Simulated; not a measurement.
## Decaying states in the gap of Ca2NF

Aim: the decay constants that govern tunnelling through Ca2NF.

Method: PBE DFT, plane waves, PAW files, in the first sound run; inputs show where later runs differ.

Report form: the programs' logs are mostly left out.

## (1) The starting structure

It takes space group R-3m (No. 166, trigonal). Conventional cell: a = 3.543 Å, b = 3.543 Å, c = 17.465 Å, α = 90.00°, β = 90.00°, γ = 120.00°. Nearest to Ca lie 3 N at 2.40 Å and 3 F at 2.63 Å. Nearest to N lie 6 Ca at 2.40 Å. Nearest to F lie 6 Ca at 2.63 Å. Farther neighbours and most contacts between anions are not listed.

Structure file:

```
Ca N F
1.0
     1.77174    1.02292    5.82152
    -1.77174    1.02292    5.82152
     0.00000   -2.04583    5.82152
Ca N F
2 1 1
Direct
  0.26140 0.26140 0.26140
  0.73860 0.73860 0.73860
  0.00000 0.00000 0.00000
  0.50000 0.50000 0.50000
```

## (2) Band edges

The energy window and the wavevectors of the next steps follow from the band edges, so these are searched first, off the mesh as well.

The input, input.yaml:

```yaml
crystal:
  lattice:
    - [1.7717416102, 1.0229154956, 5.8215205627]
    - [-1.7717416102, 1.0229154956, 5.8215205627]
    - [0.0, -2.0458309912, 5.8215205627]
  atoms:
    - { symbol: Ca, position: [0.261402, 0.261402, 0.261402] }
    - { symbol: Ca, position: [0.738598, 0.738598, 0.738598] }
    - { symbol: "N", position: [0.0, 0.0, 0.0] }
    - { symbol: F, position: [0.5, 0.5, 0.5] }
kpoints:
  mp_grid: { grid: [7, 7, 7] }
  band_path: { path: [VBM, CBM], npoints: 30 }
scf:
  occupations: { method: fixed }
hamiltonian:
  xc: pbe
output:
  eigenvalues: true
```

On the command line:

```bash
$ dft run input.yaml --threads 2 --pin off --max-ram 4096MiB --backend cpu --events-out ev --progress --plain --runs-dir out
```

Run time: 14 s. Hardware: 2 threads of Arm Neoverse N1, shared host; peak memory 0.31 GiB.

Numbers from this step:

```yaml
free_energy: -4831.4440 eV
fermi_energy: 7.768 eV
gap_on_the_k_mesh: 1.977 eV
gap_on_path: 1.977 eV, by band count; negative where bands overlap
direct_gap_on_path: 1.977 eV
edge_places_on_path: 0, 0 1/A along the path
```

Levels at VBM (eV): -5.83, -5.37, -5.37, -1.10, 0.00, 0.00, 1.98, 4.73, 4.73, 4.95.

The searched edges give 1.98 eV, as on the mesh.

## (3) Complex bands, plane (001), k-mesh 8×8×8

This step: PBE DFT, plane waves, PAW files; complex bands by layer matching along the plane's normal.

The same crystal is laid in a cell whose first two vectors span the (001) plane (indices of the standard conventional cell, whose axes can be ordered otherwise than in the bulk input). At fixed energy and wavevector in the plane the solver finds all kz, real and complex. A few wavevectors are listed, (0, 0) and (0.5, 0) in units of the plane's reciprocal vectors; the slowest state needn't be among them.

The input, input.yaml:

```yaml
crystal:
  lattice:
    - [3.5434832204, 0.0, 0.0]
    - [1.7717416102, 3.0687464867, 0.0]
    - [0.0, 2.0458309912, 5.8215205627]
  atoms:
    - { symbol: Ca, position: [0.261402, 0.477196, 0.784206] }
    - { symbol: Ca, position: [0.738598, 0.522804, 0.215794] }
    - { symbol: "N", position: [0.0, 0.0, 0.0] }
    - { symbol: F, position: [0.5, 0.0, 0.5] }
kpoints:
  mp_grid: { grid: [8, 8, 8] }
scf:
  occupations: { method: fixed }
hamiltonian:
  xc: pbe
output:
  eigenvalues: true
  transmission:
    leads: [[0, 0]]
    kpoints: [[0.0, 0.0], [0.5, 0.0]]
    e_range: [-1.0, 2.98]
    de: 0.08
```

Elapsed: 21 s, on 2 threads; peak memory 0.33 GiB.

This step gave:

| Quantity | Value |
| --- | --- |
| Fermi energy | 7.767 eV |
| level to which the leads are filled | 0.9887 eV from the Fermi level |
| decay constant at the filling level, zone centre | 0.2895 Å⁻¹ |
| decay constant at the filling level, slowest listed point | 0.2895 Å⁻¹ |

K parallel (0, 0); values up to 1.5 1/Å, a degenerate pair printed once or twice; energies at which all values exceed this have no row. Im kz of the slowest decaying states against energy, zero at the highest filled level on the SCF mesh:

```tsv
energy (eV)	decay 1 (Å⁻¹)	decay 2 (Å⁻¹)	decay 3 (Å⁻¹)	decay 4 (Å⁻¹)
-1.00	0.135	0.718	1.02	1.19
-0.84	0.205	0.682	1.01	1.17
-0.60	0.261	0.614	0.994	1.15
-0.44	0.284	0.552	0.983	1.14
-0.20	0.306	0.386	0.967	1.12
-0.04	0.315	0.956	1.10	-
0.20	0.321	0.434	0.939	1.08
0.36	0.320	0.517	0.928	1.06
0.60	0.315	0.587	0.910	1.04
0.76	0.307	0.618	0.899	1.02
0.92	0.296	0.641	0.886	1.00
1.16	0.273	0.666	0.868	0.978
1.32	0.253	0.679	0.855	0.960
1.56	0.211	0.692	0.835	0.931
1.72	0.170	0.698	0.821	0.912
1.96	0.0459	0.703	0.800	0.881
2.12	0.705	0.785	0.860	-
2.36	0.704	0.763	0.827	-
2.52	0.701	0.747	0.805	-
2.76	0.693	0.721	0.771	-
2.92	0.684	0.704	0.749	-
```

K parallel (0.5, 0); values up to 1.5 1/Å, a degenerate pair printed once or twice; energies at which all values exceed this have no row. Table of Im kz of the slowest decaying states by energy, zero at the highest filled level on the SCF mesh:

```tsv
energy (eV)	decay 1 (Å⁻¹)	decay 2 (Å⁻¹)	decay 3 (Å⁻¹)	decay 4 (Å⁻¹)
-1.00	0.371	0.680	0.960	1.19
-0.84	0.456	0.613	0.929	1.23
-0.60	0.467	0.541	0.867	1.21
-0.44	0.279	0.585	0.809	1.19
-0.20	0.263	0.638	0.653	1.17
-0.04	0.0618	0.376	0.667	1.15
0.20	0.436	0.700	0.701	1.14
0.36	0.452	0.717	0.787	1.12
0.60	0.459	0.737	0.862	1.11
0.76	0.456	0.747	0.896	1.10
0.92	0.449	0.754	0.922	1.09
1.16	0.430	0.762	0.952	1.05
1.32	0.412	0.766	0.967	0.991
1.56	0.379	0.769	0.943	0.984
1.72	0.350	0.769	0.918	0.993
1.96	0.296	0.767	0.885	1.00
2.12	0.249	0.764	0.865	1.01
2.36	0.136	0.758	0.838	1.01
2.52	0.753	0.821	1.02	1.08
2.76	0.742	0.797	1.02	1.04
2.92	0.734	0.782	1.02	1.02
```

At the listed wavevectors the last open channel is at -0.04 eV and the next at +2.04 eV on the grid. At +1.00 eV, the grid energy nearest the filling level (the middle of the gap on the SCF mesh), the slowest state at the listed wavevectors decays with κ = 0.289 Å⁻¹, its amplitude falling by e over 3.5 Å. Through 1 nm of this crystal that state's transmission falls by exp(−2 × 0.289 Å⁻¹ × 10 Å) = 0.0031.

## (4) Decay over the two-dimensional zone

The listed points could miss the slowest state, so one energy near mid-gap is solved on a mesh of 22×22.

Changes to input.yaml since step 3:

```diff
@@ -18,6 +18,2 @@
   eigenvalues: true
-  transmission:
-    leads: [[0, 0]]
-    kpoints: [[0.0, 0.0], [0.5, 0.0]]
-    e_range: [-1.0, 2.98]
-    de: 0.08
+  transmission: { leads: [[0, 0]], kmesh: [22, 22], e_range: [0.99, 1.0], de: 0.05 }
```

Elapsed: 25 s, on 2 threads; peak memory 0.35 GiB.

This step gave:

```yaml
least_decay_constant_on_the_mesh: 0.2904 Å⁻¹
```

Slowest decay constant (1/Å; 0 where a channel is open) over k1 and k2. At 0.9900 eV from the Fermi level.

Values, 12 rows by 16 columns, each cell a mean:
```
0.472 0.510 0.573 0.651 0.632 0.549 0.494 0.465 0.468 0.508 0.563 0.609 0.602 0.548 0.488 0.462
0.544 0.599 0.676 0.703 0.628 0.558 0.526 0.530 0.543 0.578 0.583 0.585 0.582 0.574 0.535 0.518
0.618 0.651 0.659 0.663 0.635 0.594 0.582 0.557 0.512 0.529 0.548 0.525 0.515 0.560 0.592 0.595
0.569 0.558 0.562 0.584 0.607 0.590 0.559 0.512 0.479 0.513 0.503 0.490 0.521 0.568 0.598 0.599
0.490 0.487 0.510 0.571 0.577 0.545 0.538 0.490 0.413 0.418 0.466 0.526 0.538 0.568 0.582 0.530
0.450 0.463 0.511 0.559 0.508 0.484 0.456 0.369 0.307 0.358 0.454 0.486 0.502 0.552 0.524 0.467
0.471 0.508 0.581 0.544 0.518 0.509 0.436 0.357 0.374 0.469 0.512 0.522 0.559 0.564 0.490 0.466
0.542 0.578 0.591 0.559 0.531 0.490 0.482 0.479 0.468 0.517 0.555 0.581 0.592 0.556 0.526 0.521
0.609 0.608 0.593 0.544 0.502 0.508 0.536 0.510 0.498 0.546 0.584 0.610 0.628 0.618 0.612 0.617
0.567 0.555 0.577 0.559 0.552 0.563 0.566 0.552 0.547 0.563 0.557 0.586 0.650 0.707 0.681 0.629
0.489 0.482 0.511 0.579 0.600 0.599 0.578 0.543 0.487 0.484 0.511 0.570 0.646 0.673 0.596 0.533
0.450 0.465 0.510 0.577 0.618 0.576 0.514 0.469 0.449 0.467 0.512 0.580 0.633 0.583 0.516 0.471
```
Columns: k1 (b1) from -0.5 to 0.455; rows upwards: k2 (b2) from -0.5 to 0.455.

The least value on the mesh is 0.290 Å⁻¹ at +0.99 eV. At that energy the listed points give about 0.290 Å⁻¹ by interpolation, so the mesh holds no clearly slower state.

## (5) Decaying states in the gap, plane (101), k-mesh 7×7×7

The same for the (101) plane, at (0, 0) and (0.5, 0), to see how the decay depends on direction.

The input, input.yaml:

```yaml
crystal:
  lattice:
    - [3.5434832204, 0.0, 0.0]
    - [1.7717416102, 5.9107070451, 0.0]
    - [1.7717416102, 0.5310816979, 3.0224422625]
  atoms:
    - { symbol: Ca, position: [0.261402, 0.215794, 0.261402] }
    - { symbol: Ca, position: [0.738598, 0.784206, 0.738598] }
    - { symbol: "N", position: [0.0, 0.0, 0.0] }
    - { symbol: F, position: [0.5, 0.5, 0.5] }
kpoints:
  mp_grid: { grid: [7, 7, 7] }
scf:
  occupations: { method: fixed }
hamiltonian:
  xc: pbe
output:
  eigenvalues: true
  transmission:
    leads: [[0, 0]]
    kpoints: [[0.0, 0.0], [0.5, 0.0]]
    e_range: [-1.0, 2.98]
    de: 0.07
```

Elapsed: 87 s, on 2 threads; peak memory 0.48 GiB; 77 s of CPU time.

Numbers from this step:

| Quantity | Value |
| --- | --- |
| Fermi energy | 7.768 eV |
| level to which the leads are filled | 0.9886 eV from the Fermi level |
| decay constant at the filling level, zone centre | 0.2298 Å⁻¹ |
| decay constant at the filling level, slowest listed point | 0.2298 Å⁻¹ |

K parallel (0, 0); values up to 1.5 1/Å, a degenerate pair printed once or twice; energies at which all values exceed this have no row. The Im kz of the slowest decaying states by energy, zero at the highest filled level on the SCF mesh:

```tsv
energy (eV)	decay 1 (Å⁻¹)	decay 2 (Å⁻¹)	decay 3 (Å⁻¹)	decay 4 (Å⁻¹)
-1.00	0.576	0.780	0.907	0.922
-0.79	0.0214	0.594	0.741	0.893
-0.58	0.611	0.697	0.858	0.903
-0.44	0.621	0.662	0.829	0.843
-0.23	0.314	0.584	0.634	0.703
-0.02	0.501	0.591	0.644	0.897
0.19	0.147	0.530	0.651	0.688
0.40	0.194	0.548	0.655	0.736
0.54	0.212	0.557	0.656	0.750
0.75	0.226	0.567	0.656	0.758
0.96	0.230	0.573	0.654	0.759
1.17	0.224	0.577	0.650	0.755
1.38	0.208	0.579	0.644	0.746
1.52	0.191	0.579	0.639	0.739
1.73	0.150	0.578	0.630	0.726
1.94	0.0617	0.575	0.620	0.711
2.15	0.571	0.608	0.686	0.693
2.36	0.566	0.595	0.621	0.673
2.50	0.563	0.572	0.586	0.658
2.71	0.485	0.558	0.572	0.634
2.92	0.374	0.553	0.557	0.608
```

K parallel (0, 0). Table of Re kz of states that move upwards by energy, zero at the highest filled level on the SCF mesh:

```tsv
energy (eV)	channel 1 (Å⁻¹)	channel 2 (Å⁻¹)
-1.00	-0.630	0.285
-0.86	-0.531	0.443
-0.72	-0.455	0.555
-0.58	-0.374	0.679
-0.44	-0.301	0.839
-0.30	-0.231	-
-0.16	-0.157	-
-0.02	-0.604	-0.0512
0.05	-	-
0.19	-	-
0.33	-	-
0.47	-	-
0.61	-	-
0.75	-	-
0.89	-	-
1.03	-	-
1.17	-	-
1.31	-	-
1.45	-	-
1.59	-	-
1.73	-	-
1.87	-	-
1.94	-	-
2.08	0.107	-
2.22	0.172	-
2.36	0.224	-
2.50	0.273	-
2.64	0.319	-
2.78	0.366	-
2.92	0.413	-
```

K parallel (0.5, 0); values up to 1.5 1/Å, a degenerate pair printed once or twice; energies at which all values exceed this have no row. Im kz of the slowest decaying states against energy, zero at the highest filled level on the SCF mesh:

```tsv
energy (eV)	decay 1 (Å⁻¹)	decay 2 (Å⁻¹)	decay 3 (Å⁻¹)	decay 4 (Å⁻¹)
-1.00	0.724	0.803	0.888	1.04
-0.79	0.151	0.707	0.758	0.826
-0.58	0.140	0.688	0.696	0.785
-0.44	0.594	0.668	0.727	0.788
-0.23	0.278	0.655	0.747	0.800
-0.02	0.0381	0.0938	0.460	0.628
0.19	0.237	0.312	0.510	0.594
0.40	0.305	0.453	0.531	0.531
0.54	0.331	0.509	0.539	0.733
0.75	0.354	0.529	0.546	0.714
0.96	0.363	0.542	0.549	0.696
1.17	0.360	0.550	0.551	0.679
1.38	0.348	0.552	0.553	0.662
1.52	0.334	0.552	0.553	0.651
1.73	0.305	0.549	0.553	0.636
1.94	0.266	0.541	0.552	0.621
2.15	0.210	0.527	0.550	0.606
2.36	0.120	0.483	0.536	0.547
2.50	0.423	0.545	0.566	0.579
2.71	0.350	0.539	0.563	0.581
2.92	0.268	0.533	0.545	0.584
```

At the listed wavevectors the last open channel is at -0.02 eV and the next at +2.01 eV on the grid. At +0.96 eV, the grid energy nearest the filling level (the middle of the gap on the SCF mesh), the slowest state at the listed wavevectors decays with κ = 0.230 Å⁻¹, its amplitude falling by e over 4.4 Å; the first such run, plane (001), gave 0.289 Å⁻¹.

## (6) Band edges at another level

The geometry of step 2 again, with the functional changed.

Total energies of two functionals don't compare.

This step: PBEsol DFT, plane waves, PAW files.

The edges again with PBEsol, at the same atoms.

The input, input.yaml:

```yaml
crystal:
  lattice:
    - [1.7717416102, 1.0229154956, 5.8215205627]
    - [-1.7717416102, 1.0229154956, 5.8215205627]
    - [0.0, -2.0458309912, 5.8215205627]
  atoms:
    - { symbol: Ca, position: [0.261402, 0.261402, 0.261402] }
    - { symbol: Ca, position: [0.738598, 0.738598, 0.738598] }
    - { symbol: "N", position: [0.0, 0.0, 0.0] }
    - { symbol: F, position: [0.5, 0.5, 0.5] }
kpoints:
  mp_grid: { grid: [7, 7, 7] }
  band_path: { path: [VBM, CBM], npoints: 30 }
scf:
  occupations: { method: fixed }
hamiltonian:
  xc: pbesol
output:
  eigenvalues: true
```

Run time: 16 s. Hardware: 2 threads; peak memory 0.32 GiB; 20 s of CPU time.

Numbers from this step:

| Quantity | Value |
| --- | --- |
| free energy | -4771.9951 eV |
| Fermi energy | 7.607 eV |
| gap on the k-mesh | 1.876 eV |
| gap on path | 1.876 eV, by band count; negative where bands overlap |
| direct gap on path | 1.876 eV |

Levels at VBM (eV): -5.80, -5.31, -5.31, -1.11, 0.00, 0.00, 1.88, 4.72, 4.72, 4.95.

The searched edges give 1.88 eV, as on the mesh.

Between step 2 and this run (PBEsol) the value for the gap on the k-mesh moves from 1.98 eV to 1.88 eV.

## (7) Complex bands at another level

This step: PBEsol DFT, plane waves, PAW files; complex bands by layer matching along the plane's normal.

The complex bands at that level, over its own gap, at (0, 0) and (0.5, 0).

The input, input.yaml:

```yaml
crystal:
  lattice:
    - [3.5434832204, 0.0, 0.0]
    - [1.7717416102, 3.0687464867, 0.0]
    - [0.0, 2.0458309912, 5.8215205627]
  atoms:
    - { symbol: Ca, position: [0.261402, 0.477196, 0.784206] }
    - { symbol: Ca, position: [0.738598, 0.522804, 0.215794] }
    - { symbol: "N", position: [0.0, 0.0, 0.0] }
    - { symbol: F, position: [0.5, 0.0, 0.5] }
kpoints:
  mp_grid: { grid: [8, 8, 8] }
scf:
  occupations: { method: fixed }
hamiltonian:
  xc: pbesol
output:
  eigenvalues: true
  transmission:
    leads: [[0, 0]]
    kpoints: [[0.0, 0.0], [0.5, 0.0]]
    e_range: [-1.0, 2.88]
    de: 0.08
```

Run time: 21 s. Hardware: 2 threads; peak memory 0.33 GiB.

This step gave:

```
level to which the leads are filled                       : 0.9381 eV from the Fermi level
decay constant at the filling level, zone centre          : 0.2817 Å⁻¹
decay constant at the filling level, slowest listed point : 0.2817 Å⁻¹
```

K parallel (0, 0); values up to 1.5 1/Å, a degenerate pair printed once or twice; energies at which all values exceed this have no row. Table of Im kz of the slowest decaying states by energy, zero at the highest filled level on the SCF mesh:

```tsv
energy (eV)	decay 1 (Å⁻¹)	decay 2 (Å⁻¹)	decay 3 (Å⁻¹)	decay 4 (Å⁻¹)
-1.00	0.140	0.712	1.01	1.18
-0.84	0.204	0.676	1.00	1.17
-0.68	0.242	0.633	0.992	1.16
-0.52	0.268	0.579	0.982	1.14
-0.36	0.286	0.504	0.971	1.13
-0.20	0.299	0.379	0.960	1.11
-0.04	0.306	0.949	1.10	-
0.04	0.234	0.309	0.943	1.09
0.20	0.311	0.429	0.932	1.07
0.36	0.310	0.512	0.921	1.06
0.52	0.306	0.563	0.909	1.04
0.68	0.299	0.599	0.897	1.03
0.84	0.288	0.625	0.885	1.01
1.00	0.274	0.645	0.873	0.991
1.16	0.256	0.661	0.860	0.973
1.32	0.233	0.674	0.847	0.955
1.48	0.202	0.683	0.834	0.936
1.64	0.161	0.690	0.821	0.916
1.80	0.0942	0.695	0.807	0.897
1.88	0.697	0.800	0.886	-
2.04	0.699	0.785	0.866	-
2.20	0.700	0.770	0.844	-
2.36	0.699	0.755	0.823	-
2.52	0.696	0.739	0.800	-
2.68	0.691	0.722	0.778	-
2.84	0.684	0.705	0.756	-
```

K parallel (0.5, 0); values up to 1.5 1/Å, a degenerate pair printed once or twice; energies at which all values exceed this have no row. The Im kz of the slowest decaying states by energy, zero at the highest filled level on the SCF mesh:

```tsv
energy (eV)	decay 1 (Å⁻¹)	decay 2 (Å⁻¹)	decay 3 (Å⁻¹)	decay 4 (Å⁻¹)
-1.0000	0.376	0.671	0.953	1.16
-0.7600	0.486	0.562	0.905	1.23
-0.5200	0.380	0.558	0.835	1.19
-0.2800	0.0545	0.615	0.716	1.17
-0.0400	0.369	0.659	1.15	1.30
0.2800	0.437	0.700	0.746	1.12
0.5200	0.450	0.721	0.838	1.11
0.7600	0.446	0.736	0.893	1.09
1.0000	0.433	0.746	0.930	1.07
1.2400	0.410	0.753	0.957	1.02
1.4800	0.378	0.756	0.954	0.976
1.7200	0.335	0.756	0.913	0.991
1.9600	0.277	0.753	0.878	1.00
2.2800	0.148	0.746	0.839	1.01
2.5200	0.737	0.812	1.01	1.07
2.7600	0.726	0.787	1.02	1.04
```

At the listed wavevectors the last open channel is at -0.04 eV and the next at +1.88 eV on the grid. At +0.92 eV, the grid energy nearest the filling level (the middle of the gap on the SCF mesh), the slowest state at the listed wavevectors decays with κ = 0.282 Å⁻¹, its amplitude falling by e over 3.5 Å; the first such run, plane (001), gave 0.289 Å⁻¹.

## (8) A check of the settings

This step: PBE DFT, plane waves, PAW files; complex bands by layer matching along the plane's normal; changed: output.transmission.leads = [[0, 7]], scf.max_iter = 80.

This run repeats an earlier one, its twin (the complex run, plane (001)), with two settings changed (output.transmission.leads, scf.max_iter; files written aside). The setting was drawn as a possible misstep, on purpose. Where the input is shown as a difference, that is against the step before, not the twin.

Changes to input.yaml since step 7:

```diff
@@ -14,4 +14,5 @@
   occupations: { method: fixed }
+  max_iter: 80
 hamiltonian:
-  xc: pbesol
+  xc: pbe
 output:
@@ -19,5 +20,5 @@
   transmission:
-    leads: [[0, 0]]
+    leads: [[0, 7]]
     kpoints: [[0.0, 0.0], [0.5, 0.0]]
-    e_range: [-1.0, 2.88]
+    e_range: [-1.0, 2.98]
     de: 0.08
```

Elapsed: 0.1 s, on 2 threads; peak memory 0.09 GiB.

The input was rejected at the start.

The program's message: “Error: inconsistent input (output.transmission.leads, crystal): the lead [0, 7] names a site that the cell does not have: it has 4, counted from 0.”

The change that led to it: output.transmission.leads = [[0, 7]].

## (9) What came out

| Property | Result |
| --- | --- |
| band gap | 1.98 eV |
| least decay constant at mid-gap, normal to (001) | 0.289 Å⁻¹ |
| least decay constant at mid-gap, normal to (101) | 0.230 Å⁻¹ |
| least decay constant on a mesh, normal to (001) | 0.290 Å⁻¹ |
| least decay constant, PBEsol | 0.282 Å⁻¹ |

What this shows: With PBE, the slowest decay at the wavevectors tried is κ = 0.230 Å⁻¹, normal to (101). Through such a film the transmission near mid-gap falls as exp(−2κd), a factor of ten every 5.0 Å. The decay depends on direction: 1.3 times faster normal to (001). A free electron under a barrier of half the gap would need a mass of 0.20 mₑ to decay at this rate. With PBEsol the gap goes from 1.98 to 1.88 eV and the decay constant, over the first 2 listed wavevectors, from 0.289 to 0.282 Å⁻¹. A semilocal functional narrows gaps, so real decay constants are likely larger.

[Logs are printed without paths, hosts, clocks, repeated set-up lines and the standing remarks that a program may print on its own settings, such as how far it seeks lower states.]

[Hosts, paths, dates, database ids (printed as entryN), source tags and the programs' standing remarks are cut or masked in the printed files.]
